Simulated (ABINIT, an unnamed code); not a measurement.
# RbBr: heat capacity C_V against temperature, fitted and tested on a withheld row

System: RbBr, 1 Rb and 1 Br in the cell, space group Pm-3m. Cell as run: a = 3.968, b = 3.968, c = 3.968 Å, angles 90.0, 90.0, 90.0°, 2 atoms.

Method: DFT LDA, scalar-relativistic, plane waves, PseudoDojo norm-conserving pseudopotentials (ABINIT 10.8.3). Settings shared by all rows: cutoff 18 Ha, 6×6×6 k-mesh, nonlocal form spherical harmonics, fixed occupations, 2×2×2 q-mesh, DOS mesh 11×11×11. Electron-phonon coupling alone, on the mass shell and without the expansion of the lattice, changes the 4.11 eV Kohn-Sham gap of RbBr (Pm-3m) by -65 meV at 0 K and by -273 meV at 300 K, in the last sum; the other sums gave -13, -37 and -47 meV at 0 K, so the value is not converged. The base run prints -1.0 GPa, mostly the error of a finite basis; the relaxation, with a smoothed cutoff, had brought the cell to rest. The cutoff lies under the value recommended for these files.

Harmonic thermodynamic functions per atom, summed over the density of states scaled to three modes an atom; melting is ignored.

Computed values, one withheld:

```csv
temperature (K),heat capacity C_V (J/mol-atom/K)
0,0.00
50,16.97
100,22.50
200,24.30
300,?
400,24.78
500,24.84
600,24.87
700,24.89
800,24.90
900,24.91
1000,24.92
```

**Question.** What heat capacity C_V should the row at temperature = 300 K hold? Fit a suitable law to the other rows.

**Law.** At high temperature the harmonic heat capacity approaches 3R as C_V = 3R (1 − Θ²/20T² + b/T⁴), a parabola in 1/T², with Θ the second-moment Debye temperature. Only rows above 0.85 × 3R are used. In symbols, C_V = c0 + c1 w + c2 w², w = 10⁴/T², with heat capacity C_V in J/mol-atom/K.

**Fit.** Least squares on 9 rows gives c0 = 24.9432, c1 = -2.6162 and c2 = 0.17306.

```csv
temperature (K),w,computed,fit,computed − fit
100,1,22.50,22.500,0.000
200,0.25,24.30,24.300,0.000
400,0.0625,24.78,24.780,0.000
500,0.04,24.84,24.839,0.001
600,0.027778,24.87,24.871,-0.001
700,0.020408,24.89,24.890,0.000
800,0.015625,24.90,24.902,-0.002
900,0.012346,24.91,24.911,-0.001
1000,0.01,24.92,24.917,0.003
```

The intercept, 24.94, stands against 3R = 24.94 J/(mol K). From the linear term, Θ = √(−20 × 10⁴ c1 / c0) = 145 K.

**Prediction.** At temperature = 300 K, w = 0.11111, so the law predicts 24.655 J/mol-atom/K. The computed value is 24.65 J/mol-atom/K, within one unit of its last digit of the prediction. The row lies between fitted rows, so this is an interpolation. The miss is of the size of the rounding of the printed values.

Measured cost of this study's runs, whether or not they are used above (ABINIT, LDA, RbBr, 2 atoms, k-mesh 6×6×6, cutoff 18 Ha), on shared hosts:

| run | q-mesh | hardware | wall time |
| --- | --- | --- | --- |
| single point | – | 2 MPI ranks of Arm Neoverse N1 | 10 s |
| phonons by linear response | 2×2×2 | 2 MPI ranks of Arm Neoverse N1 | 5.8 min |
| phonon density of states | 2×2×2 | 1 thread of Arm Neoverse N1 | 2 s |

Each time is that of one step. Some steps read the files of earlier runs, which need not all be listed here.

[Host names and launcher messages were left out of these logs when they were recorded.]

[Logs are printed without paths, hosts, clocks, repeated set-up lines and the standing remarks that a program may print on its own settings, such as how far it seeks lower states.]

[Hosts, paths, dates, database ids (printed as entryN), source tags and the programs' standing remarks are cut or masked in the printed files.]
